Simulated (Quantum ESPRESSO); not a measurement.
**CdTe (F-43m): modes at Γ and the response to a field**

It takes space group F-43m (No. 216, cubic). Conventional cell: a = 6.414 Å, b = 6.414 Å, c = 6.414 Å, α = 90.00°, β = 90.00°, γ = 90.00°. Nearest to Cd lie 4 Te at 2.78 Å. Nearest to Te lie 4 Cd at 2.78 Å. Farther neighbours and most contacts between anions are not listed.

* method: DFT LDA, scalar-relativistic, plane waves, GBRV ultrasoft pseudopotentials
* program: Quantum ESPRESSO 7.5
* settings of one run: cutoff 40 Ry, 8×8×8 k-mesh, fixed occupations, response threshold 1.00e-18, field response on, q point (0, 0, 0)
* notes: The field response is not converged in its k mesh. ε∞, the Born charges and what follows from them are probably not converged in the k mesh. Left out of this account: PBE with GBRV ultrasoft, since it is gradient-corrected and no frozen-mode check or second program bears its response out; PBEsol with GBRV ultrasoft, since it is gradient-corrected and no frozen-mode check or second program bears its response out. What is said of the levels holds for those shown. These are harmonic frequencies at zero temperature: anharmonic shifts and linewidths and thermal expansion are left out. Spin-orbit coupling is left out, which can matter for the heavy elements here.
* space group after relaxation: F-43m
* volume per atom: 33.0 Å³
* gap on the k-mesh: 0.594 eV
* highest optical zone-centre mode (no LO-TO term): 151.7 cm⁻¹
* highest mode moved by the LO-TO term (probably not converged in the k mesh): 168.1 cm⁻¹
* mean high-frequency dielectric constant (probably not converged in the k mesh): 11.9
* largest Born charge in size (third of the trace) (probably not converged in the k mesh): 2.27 e
* mean static dielectric constant (probably not converged in the k mesh): 14.6
* imaginary optical modes at the zone centre (no q mesh in this session): none

At the LDA level the optical modes of CdTe (F-43m) at the zone centre (no LO-TO term) lie at 152 cm⁻¹. Along the directions run, the highest mode that the macroscopic field moves lies at 168 cm⁻¹.

Measured cost of this study's runs, whether or not they are used above (LDA, CdTe, 2 atoms), on shared hosts:

| program | run | k-mesh | cutoff | hardware | runs | wall time |
| --- | --- | --- | --- | --- | --- | --- |
| Quantum ESPRESSO's pw.x | SCF | 6×6×6 | 40 Ry | 4 MPI ranks of Intel Xeon at 2.50GHz (Skylake/Cascade Lake) | 1 | 22 s |
| Quantum ESPRESSO's pw.x | cell relaxation | 8×8×8 | 48 Ry | 4 MPI ranks of Intel Xeon at 2.50GHz (Skylake/Cascade Lake) | 1 | 2.9 min |
| Quantum ESPRESSO's pw.x | SCF | 8×8×8 | 40 Ry | 4 MPI ranks of Intel Xeon at 2.50GHz (Skylake/Cascade Lake) | 1 | 28 s |
| Quantum ESPRESSO's ph.x | phonons by linear response | 8×8×8 | 40 Ry | 4 MPI ranks of Intel Xeon at 2.50GHz (Skylake/Cascade Lake) | 1 | 6.1 min |
| Quantum ESPRESSO's dynmat.x | zone-centre modes, IR and Raman | 8×8×8 | 40 Ry | 1 thread of Intel Xeon at 2.50GHz (Skylake/Cascade Lake) | 2 | 1.1 to 1.2 s each |

Each time is that of one step. Some steps read the files of earlier runs, which need not all be listed here.

[Hosts, paths, dates, database ids (printed as entryN), source tags and the programs' standing remarks are cut or masked in the printed files.]
